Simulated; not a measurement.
# TaC (Fm-3m) under uniaxial strain along [001], part 2 of 2

Wanted: the shifts of the zone-centre modes of TaC (Fm-3m) with strain.

DFT PBEsol, scalar-relativistic, plane waves, PAW; PAW set soft_1.

So far. Step 3 (Tight relaxation): The forces vanish by symmetry and the pressure is 0.000 GPa, within the tolerances set. The cell now holds 10.94 Å³/atom.

The database entry behind the starting cell differs from later determinations by our own check (0.1 to 0.3 % short, probably kX units), so it need not match the best structure at ambient conditions.

**4. Zone-centre response at rest**

Phonons follow from the second derivative of the energy, found here by linear response.

The modes at rest are the reference of the series.

input.yaml

```yaml
crystal:
  lattice:
    - [0.0, 2.2197614143, 2.2197614143]
    - [2.2197614143, 0.0, 2.2197614143]
    - [2.2197614143, 2.2197614143, 0.0]
  atoms:
    - { symbol: C, position: [0.5, 0.5, 0.5] }
    - { symbol: Ta, position: [0.0, 0.0, 0.0] }
kpoints:
  mp_grid: { grid: [16, 16, 16] }
hamiltonian:
  xc: pbesol
  pseudopotentials: { kind: paw, paw: { folder: soft_1 }, xc_functional: pbe }
scf:
  occupations: { method: methfessel_paxton, width: 0.2 }
output:
  eigenvalues: true
phonons:
  method: dfpt
```

On the command line:

```bash
dft run input.yaml --threads 4 --pin off --max-ram 10240MiB --backend cpu --events-out ev --progress --plain --runs-dir out
```

Numbers of over 12 decimals in the logs are rounded to 6 here.

What it wrote:

```text
[...]
Crystal: 2 atoms, lattice volume = 21.875 Å³
Basis set: ecut = 420 eV, 411 PW (Γ), exchange–correlation on 48×48×48 points (8 copies of the dense FFT grid, shifted against one another)
Bands: 13, of which v1, the nominal top of the filled ones, is band 9 counted from 1 (8 counted from 0)
Symmetry: 48 space group operations
k-points: 349 of 4096 (irreducible under 8 space group operations, time reversal used)
[...]
SCF iter   1: F=—  HF=-10056.306548 eV  |F-HF|=—  |Δ(HF+E_count)|=         —  Δρ=1.03e-1  dr2=3.29e0  ethr=3.10e-3  ⟨swp⟩=5.0  Hψ=49128  notcnv=0
automatic band count: the SCF goes on with 17 bands, as 13 were too few: they end inside the smearing window of the response
[...]
SCF iter   2: F=—  HF=-10055.952473 eV  |F-HF|=—  |Δ(HF+E_count)|=   3.54e-1  S|Δr|=    0.00e0  Δρ=7.78e-2  dr2=1.88e0  ethr=3.10e-3  ⟨swp⟩=1.3  Hψ=8827  notcnv=0  defer=123
[...]
SCF iter   8: F=-10055.462641 eV  HF=-10055.462641 eV  |F-HF|=3.64e-12  |Δ(HF+E_count)|=  1.04e-10  S|Δr|=    0.00e0  Δρ=2.46e-7  dr2=7.80e-12  ethr=1.00e-12  ⟨swp⟩=9.4  Hψ=31458  notcnv=0
SCF 1 converged in 8 iterations: F = -10055.462641 eV  dr2 = 7.80e-12
[...]
DFPT response loops at Γ: preconditioner auto → Kerker (q_TF=auto, 2.616 Å⁻¹) (partly filled bands, converged f_vac=0.000); β = 1.00, the filter's whole step (`scf.mixing.beta` (0.50) is not read by the response loops under this deck's `scf.mixing.preconditioner`; to damp them name `kerker` or `kerker_dos`, under which they read `scf.mixing.beta`, and type it under 1.00, their step now; both keys bind the ground state too); Broyden in place of MSR1
SCF converged after 8 iterations
[...]
Free energy (F): -10055.462641 eV
[...]
Internal energy: -10055.465644 eV  (E = F + TS)
E sigma→0 (E₀):  -10055.463392 eV
Entropy (-TS):   0.003003 eV (1.502 meV/atom)
Fermi energy:    19.955782 eV
[...]
--- Band table (eV; the first three rows and the last of 349) ---
  k-point 0: bands = [... 5 lower, 18.6174, 18.6174, 18.6174, 19.5125, 19.5125, 19.5125, 20.6527, 20.6527, ... 4 higher]
  k-point 1: bands = [... 5 lower, 18.0206, 18.3709, 18.3709, 19.1317, 19.1317, 19.8725, 21.5025, 21.5025, ... 4 higher]
  k-point 2: bands = [... 5 lower, 16.9868, 17.5007, 17.5007, 19.2968, 19.2968, 20.2902, 22.8648, 22.8648, ... 4 higher]
  k-point 348: bands = [... 5 lower, 14.6482, 14.9674, 14.9674, 21.6224, 21.6224, 24.1827, 25.0306, 26.5321, ... 4 higher]
--- Phonons (Γ-DFPT): 2 representative perturbations + reference, on 349 of 4096 k-points (Σ response iterations 6) ---
  k mesh reduced under 8 symmetry operations, with k and −k counted as one. Each operation leaves every solved perturbation unchanged. A smaller set is not used because it would not reduce the number of displacements times k-points to solve
  ASR residual: 1.808e-4 → 0.000e0 eV/Å²; symmetrization residual: 4.337e-7 eV/Å²
  ASR residual per site (eV/Å²): 1.81e-4 5.79e-5
  Γ frequencies (cm⁻¹): 0.00 0.00 0.00 564.92 564.92 564.92
  non-analytic LO–TO correction: not included (Born effective charges unavailable; polar crystals: no LO–TO splitting at Γ)
```

Run time: 30 s. Hardware: 4 threads of Intel Xeon at 2.50GHz (Skylake/Cascade Lake), shared host; peak memory 0.62 GiB; 64 s of CPU time.

Numbers from this step:

```yaml
sum_rule_residual_before_enforcement: 1.81e-4 eV/Å²
point_group: m-3m
highest_optical_mode_at_the_zone_centre_no_lo_to_term: 564.9 cm⁻¹
lowest_optical_zone_centre_mode: 564.9 cm⁻¹
```

Patterns of degenerate modes are one choice out of their space. Modes at Γ, with each element's share of the kinetic energy:

```csv
mode,frequency (cm⁻¹),symmetry,C %,Ta %
1,0.0,acoustic,6,94
2,0.0,acoustic,6,94
3,0.0,acoustic,6,94
4,564.9,T1u,94,6
5,564.9,T1u,94,6
6,564.9,T1u,94,6
```

Displacements in mode 6 (564.9 cm⁻¹), the largest set to 1:
```
C1   0.00  0.00  1.00
Ta2  0.00  0.00 -0.07
```

Before it was imposed, the acoustic sum rule was missed by 1.8e-4 eV/Å². Small misses are needed for a sound result but don't prove that mesh and cutoff are converged. The lowest optical mode is real, 565 cm⁻¹.

**5. A member of the series: uniaxial strain of +4 % along [001]**

The cell takes a uniaxial strain of +4 % along [001]. The strained length and the angles are held, while the rest of the cell and the atoms relax.

input.yaml, the sections that differ from step 4:

```yaml
crystal:
  lattice:
    - [0.0, 2.2119608758, 2.3085518707]
    - [2.2119608758, 0.0, 2.3085518707]
    - [2.2119608758, 2.2119608758, 0.0]
  atoms:
    - { symbol: C, position: [0.5, 0.5, 0.5] }
    - { symbol: Ta, position: [0.0, 0.0, 0.0] }
  conventional_axes: [[-1, 1, 1], [1, -1, 1], [1, 1, -1]]
output:
  forces: true
  stress: true
  eigenvalues: true
relax:
  adjacent_minimum: "off"
  f_tol: 0.001
  max_steps: 60
  cell: { stress_tol: 0.01, fix: [c, angles] }
# kpoints, hamiltonian, scf: as in step 4
# phonons: removed
```

What it wrote:

```text
[...]
Crystal: 2 atoms, lattice volume = 22.590 Å³
Basis set: ecut = 420 eV, 427 PW (Γ), exchange–correlation on 48×48×48 points (8 copies of the dense FFT grid, shifted against one another)
Bands: 13, of which v1, the nominal top of the filled ones, is band 9 counted from 1 (8 counted from 0)
Symmetry: 16 space group operations
[...]
k-points: 349 of 4096
[...]
k-point 348: bands = [... 5 lower, 14.4440, 14.9319, 17.8095, 17.8095, 21.8920, 23.3297, 23.3297, 25.6208]
--- Relaxed structure (3 steps of the walk, 3 accepted, 1 SCFs on fresh bases) ---
[...]
cell:  # Å, volume = 22.5264 Å³
    - [0, 2.208825, 2.3085518707]
    - [2.208825, 0, 2.3085518707]
    - [2.208825, 2.208825, 0]
  atoms:
    - { symbol: C, position: [0.500000, 0.500000, 0.500000] }
    - { symbol: Ta, position: [0, 0, 0] }
[key lines of the parts left out:]
SCF converged after 4 iterations
Free energy (F): -10055.388834 eV
Fermi energy:    19.349714 eV
P = ⅓ Tr σ = -8.1566 GPa (-81.566 kbar)
```

Wall time 21 s (4 threads); peak memory 0.45 GiB; 61 s of CPU time.

Relaxation path:

```csv
step,energy less that of the first step (eV),largest force component (eV/Å),pressure (GPa),volume (Å³)
1,0.0000,0.0000,-9.11,22.59
2,-0.0003,0.0000,-7.78,22.50
3,-0.0003,0.0000,-8.15,22.53
4*,-0.0003,0.0000,-8.16,22.53
```

Relaxation steps marked * repeat the geometry before them on a plane-wave basis chosen anew for their cell, so energy and pressure can jump there.

Forces are held to the 16 operations that the run works with; a distortion that breaks them can't arise in this run.

```csv
"conventional cell, symmetrised",before,after,change
a (Å),3.128,3.124,-0.1 %
b (Å),3.128,3.124,-0.1 %
c (Å),4.617,4.617,-0.0 %
volume (Å³/atom),11.30,11.26,-0.3 %
```

Final coordinates:

```xyz
2
Lattice="0.0000 2.2088 2.3086 2.2088 0.0000 2.3086 2.2088 2.2088 0.0000" Properties=species:S:1:pos:R:3 pbc="T T T"
C     2.2088    2.2088    2.3086
Ta    0.0000    0.0000    0.0000
```

Numbers from this step:

```
pressure        : -8.157 GPa
volume per atom : 11.26 Å³
```

The forces vanish by symmetry.

**6. Zone-centre modes of the member: uniaxial strain of +4 % along [001]**

The zone-centre modes follow for uniaxial strain of +4 % along [001].

input.yaml, the sections that differ from step 5:

```yaml
crystal:
  lattice:
    - [0.0, 2.2088252908, 2.3085518707]
    - [2.2088252908, 0.0, 2.3085518707]
    - [2.2088252908, 2.2088252908, 0.0]
  atoms:
    - { symbol: C, position: [0.5, 0.5, 0.5] }
    - { symbol: Ta, position: [0.0, 0.0, 0.0] }
output:
  eigenvalues: true
phonons:
  method: dfpt
# kpoints, hamiltonian, scf: as in step 5
# relax: removed
```

What it wrote:

```text
zone centre: on kpoints.mp_grid the ground state, and the responses unless they are solved on pairs of k-points, stand on 621 of the mesh's 4096 k-points, reduced under 8 symmetry operations, with k and −k counted as one. Each operation leaves every solved displacement unchanged or reverses it
[...]
Crystal: 2 atoms, lattice volume = 22.526 Å³
Basis set: ecut = 420 eV, 427 PW (Γ), exchange–correlation on 48×48×48 points (8 copies of the dense FFT grid, shifted against one another)
Bands: 13, of which v1, the nominal top of the filled ones, is band 9 counted from 1 (8 counted from 0)
Symmetry: 16 space group operations
k-points: 621 of 4096 (irreducible under 8 space group operations)
[...]
SCF iter   1: F=—  HF=-10056.229488 eV  |F-HF|=—  |Δ(HF+E_count)|=         —  Δρ=1.01e-1  dr2=3.28e0  ethr=3.10e-3  ⟨swp⟩=5.0  Hψ=39824  notcnv=0
[...]
SCF iter   8: F=-10055.388834 eV  HF=-10055.388834 eV  |F-HF|=1.09e-11  |Δ(HF+E_count)|=  5.09e-11  S|Δr|=    0.00e0  Δρ=1.93e-7  dr2=8.18e-12  ethr=1.00e-12  ⟨swp⟩=10.5  Hψ=50549  notcnv=0
SCF 1 converged in 8 iterations: F = -10055.388834 eV  dr2 = 8.18e-12
[...]
SCF converged after 8 iterations
[...]
Free energy (F): -10055.388834 eV
[...]
Internal energy: -10055.387768 eV  (E = F + TS)
E sigma→0 (E₀):  -10055.388567 eV
Entropy (-TS):   -0.001066 eV (-0.533 meV/atom)
Fermi energy:    19.349714 eV
[...]
--- Band table (eV; the first three rows and the last of 621) ---
  k-point 0: bands = [... 5 lower, 17.7090, 18.2241, 18.2241, 18.7583, 18.9744, 18.9744, 19.5957, 20.2750, ... 4 higher]
  k-point 1: bands = [... 5 lower, 17.3818, 17.6495, 17.9704, 18.4743, 18.6239, 19.2652, 20.4676, 21.0909, ... 4 higher]
  k-point 2: bands = [... 5 lower, 16.4178, 16.7939, 17.0748, 18.6261, 18.7950, 19.6573, 21.7607, 22.4403, ... 4 higher]
  k-point 620: bands = [... 5 lower, 14.4440, 14.9319, 17.8095, 17.8095, 21.8920, 23.3297, 23.3297, 25.6208, ... 4 higher]
[...]
ASR residual: 1.131e-4 → 0.000e0 eV/Å²; symmetrization residual: 1.141e-6 eV/Å²
  ASR residual per site (eV/Å²): 1.13e-4 2.38e-5
  Γ frequencies (cm⁻¹): 0.00 0.00 0.00 424.28 580.03 580.03
[...]
```

Wall time 65 s (4 threads); peak memory 0.85 GiB; 2.9 min of CPU time.

Numbers from this step:

```yaml
sum_rule_residual_before_enforcement: 1.13e-4 eV/Å²
point_group: 4/mmm
highest_optical_mode_at_the_zone_centre_no_lo_to_term: 580.0 cm⁻¹
lowest_optical_zone_centre_mode: 424.3 cm⁻¹
```

Patterns of degenerate modes are one choice out of their space. Modes at Γ, with each element's share of the kinetic energy:

```csv
mode,frequency (cm⁻¹),symmetry,C %,Ta %
1,0.0,acoustic,6,94
2,0.0,acoustic,6,94
3,0.0,acoustic,6,94
4,424.3,A2u,94,6
5,580.0,Eu,94,6
6,580.0,Eu,94,6
```

Displacements in mode 4 (424.3 cm⁻¹), the largest set to 1:
```
C1   0.00  0.00  1.00
Ta2  0.00  0.00 -0.07
```

Displacements in mode 5 (580.0 cm⁻¹), the largest set to 1:
```
C1   0.00  1.00  0.00
Ta2  0.00 -0.07  0.00
```

The lowest optical mode is real, 424 cm⁻¹, and the highest lies at 580.0 cm⁻¹.

For the highest optical mode at the zone centre (no LO-TO term), step 4 gave 565 cm⁻¹; this run, with strain 4 %, gives 580 cm⁻¹ (+3 %).

**7. A member of the series: uniaxial strain of -4 % along [001]**

The cell takes a uniaxial strain of -4 % along [001]. The strained length and the angles are held, while the rest of the cell and the atoms relax.

input.yaml, the sections that differ from step 6:

```yaml
crystal:
  lattice:
    - [0.0, 2.2285624646, 2.1309709578]
    - [2.2285624646, 0.0, 2.1309709578]
    - [2.2285624646, 2.2285624646, 0.0]
  atoms:
    - { symbol: C, position: [0.5, 0.5, 0.5] }
    - { symbol: Ta, position: [0.0, 0.0, 0.0] }
  conventional_axes: [[-1, 1, 1], [1, -1, 1], [1, 1, -1]]
output:
  forces: true
  stress: true
  eigenvalues: true
relax:
  adjacent_minimum: "off"
  f_tol: 0.001
  max_steps: 60
  cell: { stress_tol: 0.01, fix: [c, angles] }
# kpoints, hamiltonian, scf: as in step 6
# phonons: removed
```

What it wrote:

```text
[...]
Crystal: 2 atoms, lattice volume = 21.167 Å³
Basis set: ecut = 420 eV, 403 PW (Γ), exchange–correlation on 48×48×48 points (8 copies of the dense FFT grid, shifted against one another)
Bands: 13, of which v1, the nominal top of the filled ones, is band 9 counted from 1 (8 counted from 0)
Symmetry: 16 space group operations
[...]
k-points: 349 of 4096
[...]
k-point 348: bands = [... 5 lower, 15.7568, 16.4510, 18.6576, 18.6576, 23.4682, 24.9909, 24.9909, 28.2379]
--- Relaxed structure (3 steps of the walk, 3 accepted, 1 SCFs on fresh bases) ---
[...]
cell:  # Å, volume = 21.2480 Å³
    - [0.0, 2.232827, 2.1309709578]
    - [2.232827, 0.0, 2.1309709578]
    - [2.232827, 2.232827, 0.0]
  atoms:
    - { symbol: C, position: [0.5, 0.5, 0.5] }
    - { symbol: Ta, position: [0, 0, 0] }
[key lines of the parts left out:]
SCF converged after 4 iterations
Free energy (F): -10055.363862 eV
Fermi energy:    20.655312 eV
P = ⅓ Tr σ = 12.4273 GPa (124.273 kbar)
```

Wall time 19 s (4 threads); peak memory 0.44 GiB.

The steps of the relaxation:

```csv
step,energy less that of the first step (eV),largest force component (eV/Å),pressure (GPa),volume (Å³)
1,0.0000,0.0000,13.80,21.17
2,-0.0002,0.0000,12.00,21.27
3,-0.0003,0.0000,12.42,21.25
4*,-0.0004,0.0000,12.43,21.25
```

Relaxation steps marked * repeat the geometry before them on a plane-wave basis chosen anew for their cell, so energy and pressure can jump there.

Forces are held to the 16 operations that the run works with; a distortion that breaks them can't arise in this run.

```csv
"conventional cell, symmetrised",before,after,change
a (Å),3.152,3.158,+0.2 %
b (Å),3.152,3.158,+0.2 %
c (Å),4.262,4.262,+0.0 %
volume (Å³/atom),10.58,10.62,+0.4 %
```

The relaxed structure:

```
C Ta
1.0
     0.00000    2.23283    2.13097
     2.23283    0.00000    2.13097
     2.23283    2.23283    0.00000
C Ta
1 1
Cartesian
  2.2328 2.2328 2.1310
  0.0000 0.0000 0.0000
```

Numbers from this step:

```
pressure        : 12.43 GPa
volume per atom : 10.62 Å³
```

The forces vanish by symmetry.

**8. Zone-centre modes of the member: uniaxial strain of -4 % along [001]**

The zone-centre modes follow for uniaxial strain of -4 % along [001].

input.yaml, the sections that differ from step 7:

```yaml
crystal:
  lattice:
    - [0.0, 2.2328268416, 2.1309709578]
    - [2.2328268416, 0.0, 2.1309709578]
    - [2.2328268416, 2.2328268416, 0.0]
  atoms:
    - { symbol: C, position: [0.5, 0.5, 0.5] }
    - { symbol: Ta, position: [0.0, 0.0, 0.0] }
output:
  eigenvalues: true
phonons:
  method: dfpt
# kpoints, hamiltonian, scf: as in step 7
# relax: removed
```

What it wrote:

```text
[...]
Crystal: 2 atoms, lattice volume = 21.248 Å³
Basis set: ecut = 420 eV, 403 PW (Γ), exchange–correlation on 48×48×48 points (8 copies of the dense FFT grid, shifted against one another)
Bands: 13, of which v1, the nominal top of the filled ones, is band 9 counted from 1 (8 counted from 0)
Symmetry: 16 space group operations
k-points: 621 of 4096 (irreducible under 8 space group operations)
[...]
k-point 2: bands = [... 5 lower, 17.5185, 17.8919, 18.2179, 19.8259, 20.0275, 20.9547, 23.2650, 23.8072, ... 4 higher]
  k-point 620: bands = [... 5 lower, 15.7568, 16.4510, 18.6576, 18.6576, 23.4682, 24.9909, 24.9909, 28.2379, ... 4 higher]
[...]
ASR residual: 2.075e-5 → 0.000e0 eV/Å²; symmetrization residual: 2.184e-7 eV/Å²
  ASR residual per site (eV/Å²): 2.07e-5 6.20e-6
  Γ frequencies (cm⁻¹): 0.00 0.00 0.00 530.46 530.46 708.78
[...]
[key lines of the parts left out:]
SCF converged after 8 iterations
Free energy (F): -10055.363862 eV
Fermi energy:    20.655312 eV
```

The job ended after 60 s (4 threads; peak memory 0.83 GiB; 2.7 min of CPU time).

Numbers from this step:

| Property | Result |
| --- | --- |
| sum-rule residual before enforcement | 2.07e-5 eV/Å² |
| highest optical mode at the zone centre (no LO-TO term) | 708.8 cm⁻¹ |
| lowest optical zone-centre mode | 530.5 cm⁻¹ |

Patterns of degenerate modes are one choice out of their space. Modes at Γ, with each element's share of the kinetic energy:

```csv
mode,frequency (cm⁻¹),symmetry,C %,Ta %
1,0.0,acoustic,6,94
2,0.0,acoustic,6,94
3,0.0,acoustic,6,94
4,530.5,Eu,94,6
5,530.5,Eu,94,6
6,708.8,A2u,94,6
```

The lowest optical mode is real, 530 cm⁻¹, and the highest lies at 708.8 cm⁻¹.

For the highest optical mode at the zone centre (no LO-TO term), step 4 gave 565 cm⁻¹; this run, with strain -4 %, gives 709 cm⁻¹ (+25 %).

**9. The series together**

The members are set side by side, also those not shown above.

Stress is positive in compression; energies are extrapolated to zero smearing, and E0 is that at rest; the edges not held and the atoms are relaxed in each cell; all runs use 16×16×16 k points and Methfessel-Paxton smearing of 0.2 eV. State of the crystal along the series:

```csv
strain (%),stress along the axis (GPa),free strain along [100] (%),free strain along [010] (%),E - E0 (meV/atom)
-4,37.28,0.5886,0.5886,49.86
-3,27.29,0.3965,0.3965,27.49
-2,17.64,0.2408,0.2408,11.88
-1,8.45,0.1143,0.1143,2.87
0,1.03e-4,0,0,0
1,-7.658,-0.1079,-0.1079,2.682
2,-14.33,-0.2216,-0.2216,10.37
3,-19.86,-0.3514,-0.3514,22.24
4,-24.45,-0.4927,-0.4927,37.41
```

Optical modes are counted from below at rest and tracked from member to member by their patterns, and modes that stay within 0.3 cm⁻¹ of each other stand once; labels, where given, are those at rest; the edges not held and the atoms are relaxed in each cell; all runs use 16×16×16 k points and Methfessel-Paxton smearing of 0.2 eV. Optical modes along the series:

```csv
strain (%),"optical mode 1 T1u, singlet (cm⁻¹)","optical mode 2 T1u, doublet (cm⁻¹)"
-4,708.8,530.5
-3,673.4,541.1
-2,637.8,550.4
-1,601.7,558.4
0,564.9,564.9
1,527.3,570.1
2,490.6,574.2
3,456.4,577.5
4,424.3,580
```

Value and slope at zero strain of a cubic (a lower polynomial where under five rows exist) through the rows within 2 % of rest. Slopes at rest:

```csv
mode,frequency (cm⁻¹),shift per percent of strain (cm⁻¹),shift per GPa of compressive stress (cm⁻¹)
"optical mode 1 T1u, singlet",564.8,-37.29,4.62
"optical mode 2 T1u, doublet",564.9,5.79,-0.72
```

**10. What came out**

| Property | Result |
| --- | --- |
| members | 9 |
| highest optical mode at the zone centre (no LO-TO term), at rest | 564.9 cm⁻¹ |
| Young’s modulus along [001] | 807 GPa |
| optical mode 1 T1u, singlet, shift per percent | -37.29 cm⁻¹ |
| optical mode 2 T1u, doublet, shift per percent | 5.79 cm⁻¹ |

**Reading.** The stress changes by 8.07 GPa for each percent, a Young’s modulus of 807 GPa along [001]. For each percent the free edge responds with -0.11 %. The strain lowers the symmetry: the level at 564.9 cm⁻¹ splits, into 708.8 and 530.5 cm⁻¹ at -4 %. Within 2 % of rest optical mode 2 T1u, doublet bends away from a straight line, so a single slope holds only near rest. The fastest shift in the table of slopes is -37.3 cm⁻¹ for each percent (optical mode 1 T1u, singlet), or 4.6 cm⁻¹ for each GPa of compressive stress. For small strain, the measured shift of a line that Raman or infrared light can see, divided by its slope, estimates the stress, if the state of stress is of this kind. These are harmonic frequencies at zero temperature: anharmonic shifts, linewidths and thermal expansion are left out. Spin-orbit coupling is left out, which can matter for the heavy elements here. With no gap, or one that is small against the smearing, the frequencies hang on the k mesh and the smearing, most of all near Kohn anomalies. The runs are without spin polarisation, although the cell has an odd electron count. The PAW files were made for PBE; the program adapts parts of them to the functional of the run, but their partial waves stay those of PBE, an approximation that was not tested in this session. Only the zone centre was solved, so an instability at another wavevector cannot show here.

[Logs are printed without paths, hosts, clocks, repeated set-up lines and the standing remarks that a program may print on its own settings, such as how far it seeks lower states.]

[Hosts, paths, dates, database ids (printed as entryN), source tags and the programs' standing remarks are cut or masked in the printed files.]
